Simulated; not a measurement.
# k-point convergence of GW for GaS (P6_3/mmc)

Aim: the G0W0 gap of GaS (P6_3/mmc) on a series of meshes, at fixed bands and cutoff.

Method: G0W0 on PBE, plane waves, PAW; PAW set soft_1.

## 1. Set-up

It takes space group P6_3/mmc (No. 194, hexagonal). Conventional cell: a = 3.585 Å, b = 3.585 Å, c = 15.500 Å, α = 90.00°, β = 90.00°, γ = 120.00°. Ga has 3 S at 2.34 Å and 1 Ga at 2.48 Å nearest. Nearest to S lie 3 Ga at 2.34 Å. Farther neighbours and most contacts between anions are not listed.

The cell and positions come from the Crystallography Open Database and are kept as given unless a step says otherwise.

## 2. The 6×6×1 mesh

Now the one-shot GW correction: screening in the RPA, then the self-energy of the levels asked for. This step takes PAW set soft_1 files.

File input.yaml:

```yaml
crystal:
  lattice:
    - [3.585, 0.0, 0.0]
    - [-1.7925, 3.1047010726, 0.0]
    - [0.0, 0.0, 15.5]
  atoms:
    - { symbol: Ga, position: [0.3333333333, 0.6666666667, 0.17] }
    - { symbol: Ga, position: [0.6666666667, 0.3333333333, 0.67] }
    - { symbol: Ga, position: [0.3333333333, 0.6666666667, 0.33] }
    - { symbol: Ga, position: [0.6666666667, 0.3333333333, 0.83] }
    - { symbol: S, position: [0.3333333333, 0.6666666667, 0.6] }
    - { symbol: S, position: [0.6666666667, 0.3333333333, 0.1] }
    - { symbol: S, position: [0.3333333333, 0.6666666667, 0.9] }
    - { symbol: S, position: [0.6666666667, 0.3333333333, 0.4] }
kpoints:
  mp_grid: { grid: [6, 6, 1] }
hamiltonian:
  xc: pbe
  pseudopotentials: { kind: paw, paw: { folder: soft_1 } }
scf:
  occupations: { method: fixed }
gw:
  n_empty_bands: 391
  ecut_chi: 100
  qp_bands: [v2, c2]
  qp_kpoints: band_edges
  screening: { model: contour_deformation }
```

On the command line:

```bash
dft run input.yaml --threads 2 --pin off --max-ram 73728MiB --backend cuda --events-out ev --progress --plain --runs-dir out --devices 1 --max-vram 13GiB
```

Numbers of over 12 decimals in the logs are rounded to 6 here.

What it wrote:

```text
GPUs: using 1 of 1 available (devices: 1).
Engine: dft, x86_64-unknown-linux-gnu
Pseudopotentials: kind: paw
Pseudopotential: Ga, paw, valence charge 13, recommended cutoff 420 eV (normal), soft_1/Ga.paw
Pseudopotential: S, paw, valence charge 6, recommended cutoff 420 eV (normal), soft_1/S.paw
Functional definition: PBE
  parameter kappa = 0.804
  parameter beta = 0.066725
  exchange = pbe_x(kappa = kappa, mu = beta*pi^2/3)
  correlation = pbe_c(beta = beta)
device memory: the entry about to start is reckoned to put 1.8 GiB on a device that reports 52.5 GiB free (of which the cap on the GPU budget leaves the run 13.0 GiB)
GPU FFT provider: cuFFT
GPU libraries: cuBLAS 13.8.2, cuFFT 12.4.0, cuSOLVER 12.3.4
Crystal: 8 atoms, lattice volume = 172.520 Å³
Basis set: ecut = 420 eV, 3333 PW (Γ)
Bands: 46, of which v1, the nominal top of the filled ones, is band 38 counted from 1 (37 counted from 0)
Symmetry: 24 space group operations
Space group: P63/mmc (ITA 194), of the structure as read, at distance tolerance 5.6e-5 Å
k-points: 7 of 36
Non-local potential: Ga, projectors of the file, l = 0: 2, l = 1: 2, l = 2: 3, l = 3: 1
Non-local potential: S, projectors of the file, l = 0: 2, l = 1: 2, l = 2: 1
PAW form: soft (Blöchl's): semilocal exchange-correlation on the pseudo side does not see the compensation charge
PAW one-centre angular grid: Ga, 590 points (default); XC on 64 Gauss nodes
PAW one-centre angular grid: S, 110 points (default); XC on 64 Gauss nodes
Initial density: superposition of atomic densities (chi_scale 0.1, normalization cell, long waves kept (reshape's long-wave potential 0.58 eV rms))
Initial wavefunctions: pseudopotential atomic-orbital guess
GPU buffer pool allocated for 62208 grid points (all kernels)
GPU transforms: local potential and band sums: pruned to the plane-wave sphere, on 24×24×108
Functional: x = pbe(κ = 0.804, μ = 0.219515), c = pbe(β = 0.066725)
SCF iter   1: F=—  HF=-18747.570867 eV  |F-HF|=—  |Δ(HF+E_count)|=         —  Δρ=5.06e-2  dr2=9.63e0  ethr=3.10e-3  ⟨swp⟩=4.9  Hψ=1109  notcnv=0  defer=38
preconditioner: auto → Resta (q_TF=auto, 2.380 Å⁻¹)  ε∞=3.8  [insulator: Δε(μ)=1.269 eV  Ē_g=14.653 eV  n_scr=52 (ndim 8)  ℏωp=24.6 eV  f_vac=0.013  ε∞_Penn≈3.8]
SCF iter   2: F=—  HF=-18745.765710 eV  |F-HF|=—  |Δ(HF+E_count)|=    1.81e0  Δρ=2.40e-2  dr2=1.01e0  ethr=3.10e-3  ⟨swp⟩=4.0  Hψ=759  notcnv=0  defer=31
SCF iter   3: F=—  HF=-18745.484299 eV  |F-HF|=—  |Δ(HF+E_count)|=   2.81e-1  Δρ=9.83e-3  dr2=1.66e-1  ethr=1.34e-3  ⟨swp⟩=3.6  Hψ=609  notcnv=0  defer=38
SCF iter   4: F=—  HF=-18745.459046 eV  |F-HF|=—  |Δ(HF+E_count)|=   2.53e-2  Δρ=3.20e-3  dr2=1.42e-2  ethr=2.18e-4  ⟨swp⟩=2.9  Hψ=590  notcnv=0  defer=42
SCF iter   5: F=—  HF=-18745.458710 eV  |F-HF|=—  |Δ(HF+E_count)|=   3.36e-4  Δρ=1.17e-3  dr2=2.90e-3  ethr=1.87e-5  ⟨swp⟩=2.0  Hψ=586  notcnv=0  defer=42
SCF iter   6: F=—  HF=-18745.461377 eV  |F-HF|=—  |Δ(HF+E_count)|=   2.67e-3  Δρ=3.27e-4  dr2=2.13e-4  ethr=3.81e-6  ⟨swp⟩=2.3  Hψ=566  notcnv=0  defer=42
SCF iter   7: F=—  HF=-18745.461755 eV  |F-HF|=—  |Δ(HF+E_count)|=   3.78e-4  Δρ=7.01e-5  dr2=9.95e-6  ethr=2.81e-7  ⟨swp⟩=2.0  Hψ=426  notcnv=0  defer=41
SCF iter   8: F=—  HF=-18745.461789 eV  |F-HF|=—  |Δ(HF+E_count)|=   3.40e-5  Δρ=1.46e-5  dr2=3.99e-7  ethr=1.31e-8  ⟨swp⟩=2.0  Hψ=445  notcnv=0  defer=29
SCF iter   9: F=-18745.461790 eV  HF=-18745.461790 eV  |F-HF|=6.99e-8  |Δ(HF+E_count)|=   1.27e-6  Δρ=3.72e-6  dr2=2.57e-8  ethr=1.32e-10  ⟨swp⟩=12.1  Hψ=1483  notcnv=0
SCF 1 converged in 9 iterations: F = -18745.461790 eV  dr2 = 2.57e-8
[...]
device memory: the entry about to start is reckoned to put 2.2 GiB on a device that reports 52.3 GiB free (of which the cap on the GPU budget leaves the run 13.0 GiB)
NSCF: frozen V_eff on 7 k-points
[...]
device memory: the entry about to start is reckoned to put 3.3 GiB on a device that reports 52.4 GiB free (of which the cap on the GPU budget leaves the run 13.0 GiB)
NSCF: frozen V_eff on 7 k-points
G₀W₀ screening: q 1/7
[... further progress lines ...]
device memory: the entry about to start is reckoned to put 0.8 GiB on a device that reports 56.0 GiB free (of which the cap on the GPU budget leaves the run 13.0 GiB)
NSCF: frozen V_eff on 1 k-points
device memory: the entry about to start is reckoned to put 0.8 GiB on a device that reports 56.0 GiB free (of which the cap on the GPU budget leaves the run 13.0 GiB)
NSCF: frozen V_eff on 1 k-points
device memory: the entry about to start is reckoned to put 0.8 GiB on a device that reports 56.5 GiB free (of which the cap on the GPU budget leaves the run 13.0 GiB)
NSCF: frozen V_eff on 1 k-points
SCF converged after 9 iterations
Free energy (F): -18745.461790 eV
Harris-Foulkes:  -18745.461790 eV  (|F-HF|=6.99e-8)
Internal energy: -18745.461790 eV  (E = F + TS)
E sigma→0 (E₀):  -18745.461790 eV
Fermi energy:    6.352081 eV
--- Per-component energies (eV) ---
  E_band       = -315.410674
  E_kinetic    = 868.697490
  E_local      = -7922.972382  (includes V_loc(G=0)·N_el)
  E_nonlocal   = -233.204084
  E_hartree    = 4596.492100
  E_xc         = -607.917899
  E_vxc        = -553.303848  (∫ρ·V_xc dr)
  E_paw        = -10400.783391  (= ΣΔE_a)
  E_vpaw       = -1667.616041  (= ΣTr[D̂ρ^β])
  E_aug_tail   = -0.000841  (compensation charges beyond the density's cutoff)
  E_ewald      = -5045.772784
  E_smearing   = -0.000000  (= −TS)
  E_closure    = 0.000000  (closes the sum)
  Σ components = -18745.461790   (vs F -18745.461790, Δ=0.00e0)
--- Band table (eV; the first three rows and the last of 7) ---
  k-point 0: bands = [... 34 lower, 4.9026, 4.9256, 4.9256, 6.3521, 7.9964, 8.6946, 9.1897, 9.3986, ... 4 higher]
  k-point 1: bands = [... 34 lower, 4.4513, 4.5868, 5.2771, 6.1374, 9.0829, 9.3551, 9.4466, 9.7243, ... 4 higher]
  k-point 2: bands = [... 34 lower, 3.9922, 4.0158, 5.1581, 5.2512, 8.1748, 8.6189, 8.7130, 9.0132, ... 4 higher]
  k-point 6: bands = [... 34 lower, 3.9836, 3.9836, 4.4014, 4.4014, 8.1236, 8.6494, 9.5219, 9.5219, ... 4 higher]
--- G₀W₀: contour deformation, 6 samples at zero and on the imaginary axis and 1 off it, 36 q-points, 391 empty bands' worth ---
  eigenvalues of the whole cell's RPA ε∞ on this k-mesh (on a slab, of 1 + 4πα/V) = 5.8871, 6.8488, 6.8488; static W/v taken at q = 0 is 0.155271
  gw.qp_kpoints: band_edges: 6 of 7 stored k-points solved, in 1 pass; an edge of the gap read off the rows below is read off those points alone
    valence top: of the k-points left out ik 5 came nearest to being solved in a further pass, in band 38 (counted from 1, as in the quasiparticle table): it holds the edge there only if its correction is more favourable than any solved in that band by at least 1.388 eV; those differ by 0.137 eV
    conduction bottom: of the k-points left out ik 5 came nearest to being solved in a further pass, in band 39 (counted from 1, as in the quasiparticle table): it holds the edge there only if its correction is more favourable than any solved in that band by at least 0.685 eV; those differ by 0.467 eV
    ik  band        ε_KS         Σx   Σc(E_QP)       V_xc       Z   E_QP_lin       E_QP  E_QP is
     0    37      4.9256   -19.2646     2.0782   -16.6135  0.7566     4.3477     4.3528  root
     0    38      6.3521   -17.6702     1.5780   -15.5190  0.7618     5.7745     5.7788  root
     0    39      7.9964   -10.3570    -3.8750   -14.7557  0.7866     8.5234     8.5201  root
     0    40      8.6946   -10.5531    -3.9644   -15.0853  0.7790     9.2667     9.2623  root
     1    37      5.2771   -16.4276     1.7511   -13.9929  0.7614     4.5855     4.5935  root
     1    38      6.1374   -17.5312     1.6131   -15.3308  0.7619     5.5454     5.5501  root
     1    39      9.0829   -10.7204    -4.0577   -15.3827  0.7745     9.6929     9.6875  root
     1    40      9.3551   -10.7107    -4.1400   -15.4936  0.7703    10.0046     9.9980  root
     2    37      5.1581   -16.5738     1.7264   -14.1994  0.7600     4.5031     4.5101  root
     2    38      5.2512   -16.7839     1.7291   -14.3911  0.7615     4.5800     4.5875  root
     2    39      8.1748    -7.4721    -3.6936   -11.4056  0.7940     8.4156     8.4148  root
     2    40      8.6189    -9.5450    -3.8970   -13.9858  0.7829     9.1667     9.1627  root
     3    37      4.1620   -15.6234     1.8943   -13.0098  0.7550     3.4328     3.4427  root
     3    38      4.7155   -16.2758     1.7701   -13.8127  0.7606     4.0148     4.0226  root
[...]
4    40      9.4765   -10.6104    -4.1633   -15.4511  0.7685    10.1616    10.1539  root
     6    37      4.4014   -16.0537     1.7529   -13.5902  0.7631     3.6817     3.6909  root
     6    38      4.4014   -16.0537     1.7529   -13.5902  0.7631     3.6817     3.6909  root
     6    39      8.1236    -6.9333    -3.4963   -10.5674  0.7929     8.2616     8.2613  root
     6    40      8.6494    -7.6824    -3.6192   -11.4914  0.7854     8.8396     8.8392  root
```

Elapsed: 19 s, on 1 × NVIDIA H100 80GB HBM3 (shared by 6 runs) with 2 threads of AMD EPYC 7R13 (Zen 3), shared host; peak memory 1.4 GiB; 24 s of CPU time.

In the SCF lines HF is the Harris–Foulkes energy and dr2 the Hartree energy of the density residual, in eV; the loop may stop once dr2 is under the threshold and the program's other checks hold. Hψ counts applications of the Hamiltonian.

This step gave:

| Property | Result |
| --- | --- |
| bands summed | 429 |
| RPA ε∞ on this mesh (eigenvalues) | 5.887, 6.849, 6.849 |
| plane waves in the screening matrix | 367 |
| q-points in the mesh | 36 |
| G0W0 gap on the mesh | 2.343 eV |
| k of the valence top | 0, 0, 0 |
| k of the conduction bottom | 0, -0.5, 0 |
| starting gap on the mesh | 1.576 eV |
| Z at the valence top | 0.7618 |
| Z at the conduction bottom | 0.7918 |
| least direct G0W0 gap on the computed points | 2.741 eV |

The gap on the mesh goes from 1.58 eV to 2.34 eV, a correction of +0.77 eV. Between the two edge states, bare exchange in place of the xc potential would open the gap by 5.87 eV, and correlation takes back 5.10 eV.

## 3. The 6×6×2 mesh

Only the mesh changes. It samples the long-range screening, which converges on its own terms.

Changes to input.yaml since step 2:

```diff
@@ -15,3 +15,3 @@
 kpoints:
-  mp_grid: { grid: [6, 6, 1] }
+  mp_grid: { grid: [6, 6, 2] }
 hamiltonian:
```

What it wrote:

```text
GPUs: using 1 of 1 available (devices: 1).
[...]
GPU FFT provider: cuFFT
GPU libraries: cuBLAS 13.8.2, cuFFT 12.4.0, cuSOLVER 12.3.4
Crystal: 8 atoms, lattice volume = 172.520 Å³
Basis set: ecut = 420 eV, 3333 PW (Γ)
Bands: 46, of which v1, the nominal top of the filled ones, is band 38 counted from 1 (37 counted from 0)
Symmetry: 24 space group operations
[...]
k-points: 14 of 72
[...]
GPU buffer pool allocated for 62208 grid points (all kernels)
[...]
SCF iter   1: F=—  HF=-18747.583057 eV  |F-HF|=—  |Δ(HF+E_count)|=         —  Δρ=5.05e-2  dr2=9.63e0  ethr=3.10e-3  ⟨swp⟩=4.8  Hψ=2220  notcnv=0  defer=78
[...]
SCF iter   9: F=-18745.475861 eV  HF=-18745.475861 eV  |F-HF|=6.92e-8  |Δ(HF+E_count)|=   1.26e-6  Δρ=3.68e-6  dr2=2.52e-8  ethr=1.32e-10  ⟨swp⟩=12.4  Hψ=3002  notcnv=0
SCF 1 converged in 9 iterations: F = -18745.475861 eV  dr2 = 2.52e-8
[...]
0    37      4.9243   -19.2700     2.0751   -16.6139  0.7583     4.3386     4.3432  root
     0    38      6.3502   -17.5425     1.4550   -15.5188  0.7655     5.7780     5.7814  root
     0    39      7.9951   -10.4449    -3.7865   -14.7560  0.7898     8.5222     8.5196  root
     0    40      8.6934   -10.5413    -3.9678   -15.0855  0.7806     9.2737     9.2698  root
     1    37      5.6242   -16.7455     1.5072   -14.6348  0.7641     5.0158     5.0207  root
     1    38      5.6242   -16.7455     1.5072   -14.6348  0.7641     5.0158     5.0207  root
     1    39      8.4352   -10.8170    -3.7898   -15.1428  0.7831     8.9743     8.9712  root
     1    40      8.4352   -10.8170    -3.7898   -15.1428  0.7831     8.9743     8.9712  root
[...]
13    37      4.5164   -16.6470     1.8567   -14.0949  0.7606     3.8134     3.8210  root
    13    38      4.5164   -16.6470     1.8567   -14.0949  0.7606     3.8134     3.8210  root
    13    39      8.3502    -7.2154    -3.5318   -10.9153  0.7925     8.5187     8.5184  root
    13    40      8.3502    -7.2154    -3.5318   -10.9153  0.7925     8.5187     8.5184  root
[key lines of the parts left out:]
SCF converged after 9 iterations
Free energy (F): -18745.475861 eV
Fermi energy:    6.350155 eV
```

The job ended after 55 s (1 × NVIDIA H100 80GB HBM3 (shared by 6 runs) with 2 threads; peak memory 1.8 GiB).

Numbers from this step:

```yaml
bands_summed: 429
rpa_eps_infinity_on_this_mesh_eigenvalues: 5.325, 6.824, 6.824
plane_waves_in_the_screening_matrix: 367
q_points_in_the_mesh: 72
g0w0_gap_on_the_mesh: 2.348 eV
k_of_the_valence_top: 0, 0, 0
k_of_the_conduction_bottom: 0, -0.5, 0
starting_gap_on_the_mesh: 1.576 eV
z_at_the_valence_top: 0.7655
z_at_the_conduction_bottom: 0.7945
least_direct_g0w0_gap_on_the_computed_points: 2.738 eV
```

Against the run with 6×6×1 mesh, 391 empty bands, screening to 100 eV, PAW set soft_1 files, the gap moves by +0.004 eV.

## 4. The 12×12×2 mesh

Changes to input.yaml since step 3:

```diff
@@ -15,3 +15,3 @@
 kpoints:
-  mp_grid: { grid: [6, 6, 2] }
+  mp_grid: { grid: [12, 12, 2] }
 hamiltonian:
```

What it wrote:

```text
GPUs: using 1 of 1 available (devices: 1).
[...]
GPU FFT provider: cuFFT
GPU libraries: cuBLAS 13.8.2, cuFFT 12.4.0, cuSOLVER 12.3.4
Crystal: 8 atoms, lattice volume = 172.520 Å³
Basis set: ecut = 420 eV, 3333 PW (Γ)
Bands: 46, of which v1, the nominal top of the filled ones, is band 38 counted from 1 (37 counted from 0)
Symmetry: 24 space group operations
[...]
k-points: 38 of 288
[...]
1    40      8.4339   -10.8837    -3.7284   -15.1435  0.7844     8.9682     8.9653  root
[...]
37    37      4.5152   -16.6356     1.8459   -14.0940  0.7606     3.8119     3.8195  root
    37    38      4.5152   -16.6356     1.8459   -14.0940  0.7606     3.8119     3.8195  root
    37    39      8.3495    -7.2336    -3.5119   -10.9155  0.7930     8.5198     8.5195  root
    37    40      8.3495    -7.2336    -3.5119   -10.9155  0.7930     8.5198     8.5195  root
[key lines of the parts left out:]
SCF converged after 9 iterations
Free energy (F): -18745.490436 eV
Fermi energy:    6.348318 eV
```

The job ended after 6.7 min (1 × NVIDIA H100 80GB HBM3 (shared by 6 runs) with 2 threads; peak memory 3.3 GiB).

Numbers from this step:

| Item | Value |
| --- | --- |
| bands summed | 429 |
| RPA ε∞ on this mesh (eigenvalues) | 5.239, 6.502, 6.502 |
| plane waves in the screening matrix | 367 |
| G0W0 gap on the mesh | 2.354 eV |
| k of the valence top | 0, 0, 0 |
| k of the conduction bottom | 0, -0.5, 0 |
| starting gap on the mesh | 1.577 eV |
| least direct G0W0 gap on the computed points | 2.740 eV |

Against the run with 6×6×2 mesh, 391 empty bands, screening to 100 eV, PAW set soft_1 files, the gap moves by +0.007 eV.

## 5. The meshes together

Times are wall times on 1 × NVIDIA H100 80GB HBM3 (shared by 6 runs) with 2 threads of AMD EPYC 7R13 (Zen 3), shared host, good to a factor of about two.

```tsv
mesh	points	irreducible	start (eV)	G0W0 (eV)	shift (eV)	RPA ε∞ (mean)	time
6×6×1	36	7	1.576	2.343	+0.768	6.53	19 s
6×6×2	72	14	1.576	2.348	+0.771	6.32	55 s
12×12×2	288	38	1.577	2.354	+0.777	6.08	6.7 min
```

## 6. Results

* 6×6×1: 2.343 eV (shift +0.768)
* 6×6×2: 2.348 eV (shift +0.771)
* 12×12×2: 2.354 eV (shift +0.777)
* settings: PBE start, 391 empty bands, 100 eV

**Reading.** The shift is +0.77 eV on 6×6×1 and +0.78 eV on 12×12×2; the last step moves it by +0.006 eV. The RPA ε∞ (mean) ranges from 6.08 to 6.53 and ends at 6.08. From 36 to 288 points the time grows 21-fold. Bands and cutoff are modest here, so the values stand off the basis limit. The many-body steps are scalar-relativistic: spin-orbit coupling is not in them.

[Paths, hosts, dates, memory and timing lines, banners, echoed tables and standing remarks are left out of the program output.]

[Logs are printed without paths, hosts, clocks, repeated set-up lines and the standing remarks that a program may print on its own settings, such as how far it seeks lower states.]

[Runs of the session that timed out or met a known fault of the program may be left out.]

[Cells called generated may have been cut or substituted from an entry of the Crystallography Open Database or the Materials Project.]

[Hosts, paths, dates, database ids (printed as entryN), source tags and the programs' standing remarks are cut or masked in the printed files.]
